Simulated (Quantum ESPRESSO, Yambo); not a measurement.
# Cu2O (Cuprite): G0W0 in Yambo against the bands, part 2 of 2

Aim: move the bands of a G0W0 run on Cu2O (Cuprite) over a wide range.

Yambo 5.3.0; LDA and many-body steps on it, plane waves. Known limits of the many-body steps: not at the basis limit; d shell near the gap, gap tends to lie low; coarse k mesh.

So far. Step 4 (125 bands): Against the run before, the gap moves by −0.015 eV.

The database entry behind the starting cell differs from later determinations by our own check (0.1 to 0.3 % short, probably kX units), so it need not match the best structure at ambient conditions.

In doubt: a PseudoDojo file used here is known to give poor structures and forces, which bears on pressures, cells, forces and phonons.

## (5) 193 bands

Level of this step: G0W0 on LDA, plane waves, norm-conserving pseudopotentials (Yambo).

Input file gw4.in:

```
HF_and_locXC
gw0
dyson
ppa
em1d
rim_cut
RandQpts= 1000000
RandGvec= 1 RL
EXXRLvcs= 76 Ry
VXCRLvcs= 304 Ry
Chimod= "HARTREE"
% BndsRnXp
 1 | 193 |
%
NGsBlkXp= 9 Ry
% LongDrXp
 1 | 1 | 1 |
%
% GbndRnge
 1 | 193 |
%
DysSolver= "n"
ExtendOut
PPAPntXp= 27.21138 eV
% QPkrange
 1 | 1 | 43 | 46 |
%
```

Launch:

```bash
$ OMP_NUM_THREADS=2 mpirun -n 4 yambo -F gw4.in -J gw4 -C gw4 > gw4.log
```

The program printed:

```text
 Yambo, version 5.3.0

 [02] CORE Variables Setup
 =========================

  [... cell, symmetries and grids as in the set-up ...]

  [02.05] Energies & Occupations
  ==============================

  [X] === General ===
  [X] Electronic Temperature                        :  0.000000  0.000000 [eV K]
  [X] Bosonic    Temperature                        :  0.000000  0.000000 [eV K]
  [X] Finite Temperature mode                       : no
  [X] El. density                                   :  0.11383E+25 [cm-3]
[...]
Sc/G damping                                     :  0.100000 ev
   Sc bands terminator                              : no
   Sx RL components                                 :   5887

   QP @ state[ 1 ] K range                          :  1  1
   QP @ state[ 1 ] b range                          :   43   46
   GF energies kind                                 : Slater exchange(X)+Perdew & Wang(C)
   GF WF`s kind                                     : Slater exchange(X)+Perdew & Wang(C)
   Xs energies kind                                 : Slater exchange(X)+Perdew & Wang(C)
   Xs WF`s kind                                     : Slater exchange(X)+Perdew & Wang(C)

 [11] Game Over & Game summary
```

Numbers from this step:

```
G0W0 gap on the points computed              : 1.359 eV
starting gap on the mesh                     : 0.5079 eV
k of the valence top                         : 0, 0, 0
k of the conduction bottom                   : 0, 0, 0
least direct G0W0 gap on the computed points : 1.359 eV
```

Against the run before, the gap moves by +0.010 eV.

## (6) 274 bands

Input file gw5.in:

```
HF_and_locXC
gw0
dyson
ppa
em1d
rim_cut
RandQpts= 1000000
RandGvec= 1 RL
EXXRLvcs= 76 Ry
VXCRLvcs= 304 Ry
Chimod= "HARTREE"
% BndsRnXp
 1 | 274 |
%
NGsBlkXp= 9 Ry
% LongDrXp
 1 | 1 | 1 |
%
% GbndRnge
 1 | 274 |
%
DysSolver= "n"
ExtendOut
PPAPntXp= 27.21138 eV
% QPkrange
 1 | 1 | 43 | 46 |
%
```

Launch:

```bash
$ OMP_NUM_THREADS=2 mpirun -n 4 yambo -F gw5.in -J gw5 -C gw5 > gw5.log
```

The program printed:

```text
 Yambo, version 5.3.0

 [02] CORE Variables Setup
 =========================

  [... cell, symmetries and grids as in the set-up ...]

  [02.05] Energies & Occupations
  ==============================

  [X] === General ===
  [X] Electronic Temperature                        :  0.000000  0.000000 [eV K]
  [X] Bosonic    Temperature                        :  0.000000  0.000000 [eV K]
  [X] Finite Temperature mode                       : no
  [X] El. density                                   :  0.11383E+25 [cm-3]
[...]
Sc/G damping                                     :  0.100000 ev
   Sc bands terminator                              : no
   Sx RL components                                 :   5887

   QP @ state[ 1 ] K range                          :  1  1
   QP @ state[ 1 ] b range                          :   43   46
   GF energies kind                                 : Slater exchange(X)+Perdew & Wang(C)
   GF WF`s kind                                     : Slater exchange(X)+Perdew & Wang(C)
   Xs energies kind                                 : Slater exchange(X)+Perdew & Wang(C)
   Xs WF`s kind                                     : Slater exchange(X)+Perdew & Wang(C)

 [11] Game Over & Game summary
```

Numbers from this step:

```yaml
g0w0_gap_on_the_points_computed: 1.361 eV
starting_gap_on_the_mesh: 0.5079 eV
k_of_the_valence_top: 0, 0, 0
k_of_the_conduction_bottom: 0, 0, 0
least_direct_g0w0_gap_on_the_computed_points: 1.361 eV
```

Against the run before, the gap moves by +0.002 eV.

## (7) 366 bands

Input file gw6.in:

```
HF_and_locXC
gw0
dyson
ppa
em1d
rim_cut
RandQpts= 1000000
RandGvec= 1 RL
EXXRLvcs= 76 Ry
VXCRLvcs= 304 Ry
Chimod= "HARTREE"
% BndsRnXp
 1 | 366 |
%
NGsBlkXp= 9 Ry
% LongDrXp
 1 | 1 | 1 |
%
% GbndRnge
 1 | 366 |
%
DysSolver= "n"
ExtendOut
PPAPntXp= 27.21138 eV
% QPkrange
 1 | 1 | 43 | 46 |
%
```

Launch:

```bash
$ OMP_NUM_THREADS=2 mpirun -n 4 yambo -F gw6.in -J gw6 -C gw6 > gw6.log
```

The program printed:

```text
 Yambo, version 5.3.0

 [02] CORE Variables Setup
 =========================

  [... cell, symmetries and grids as in the set-up ...]

  [02.05] Energies & Occupations
  ==============================

  [X] === General ===
  [X] Electronic Temperature                        :  0.000000  0.000000 [eV K]
  [X] Bosonic    Temperature                        :  0.000000  0.000000 [eV K]
  [X] Finite Temperature mode                       : no
  [X] El. density                                   :  0.11383E+25 [cm-3]
[...]
Sc/G damping                                     :  0.100000 ev
   Sc bands terminator                              : no
   Sx RL components                                 :   5887

   QP @ state[ 1 ] K range                          :  1  1
   QP @ state[ 1 ] b range                          :   43   46
   GF energies kind                                 : Slater exchange(X)+Perdew & Wang(C)
   GF WF`s kind                                     : Slater exchange(X)+Perdew & Wang(C)
   Xs energies kind                                 : Slater exchange(X)+Perdew & Wang(C)
   Xs WF`s kind                                     : Slater exchange(X)+Perdew & Wang(C)

 [11] Game Over & Game summary
```

Numbers from this step:

* G0W0 gap on the points computed: 1.360 eV
* starting gap on the mesh: 0.5079 eV
* k of the valence top: 0, 0, 0
* k of the conduction bottom: 0, 0, 0
* least direct G0W0 gap on the computed points: 1.360 eV

Against the run before, the gap moves by −0.001 eV.

## (8) Side by side

```tsv
run	mesh	bands	screening cutoff (eV)	DFT gap (eV)	gap on the mesh (eV)	direct (eV)
62 bands	4×4×4	62	122.5	0.508	1.340	1.340
84 bands	4×4×4	84	122.5	0.508	1.364	1.364
125 bands	4×4×4	125	122.5	0.508	1.349	1.349
193 bands	4×4×4	193	122.5	0.508	1.359	1.359
274 bands	4×4×4	274	122.5	0.508	1.361	1.361
366 bands	4×4×4	366	122.5	0.508	1.360	1.360
```

## (9) Outcome

- 62 bands: 1.340 eV
- 84 bands: 1.364 eV
- 125 bands: 1.349 eV
- 193 bands: 1.359 eV
- 274 bands: 1.361 eV
- 366 bands: 1.360 eV
- known limits: not at the basis limit; d shell near the gap, gap tends to lie low; coarse k mesh

In words: The setting moved: bands. From 62 bands to 366 bands the gap moves by +0.02 eV. It holds to 0.03 eV from 62 bands on. Bands and screening cutoff are coupled, so a series along one setting does not show full convergence. Bands and cutoff are finite, so the gap is not at the basis limit. The miss can reach some tenths of an eV and take either sign; the mesh is an error of its own. In the G0W0 runs levels were corrected at 1 k point alone, so a gap called «on the mesh» is the least over those, and an edge elsewhere would be missed. The 4×4×4 mesh is coarse for this cell, which bears on the long-range parts of exchange and screening. A d shell, filled or nearly so, lies near the gap. One-shot GW converges very slowly in bands there, not always from below, and on a semilocal start the gap tends to come out low; starts rich in exact exchange can overshoot instead.

[Paths, hosts, dates, memory and timing lines, banners, echoed tables and standing remarks are left out of the program output.]

[Logs are printed without paths, hosts, clocks, repeated set-up lines and the standing remarks that a program may print on its own settings, such as how far it seeks lower states.]

[Runs of the session that timed out or met a known fault of the program may be left out.]

[Hosts, paths, dates, database ids (printed as entryN), source tags and the programs' standing remarks are cut or masked in the printed files.]

[This study's Quantum ESPRESSO runs used version 7.5.]
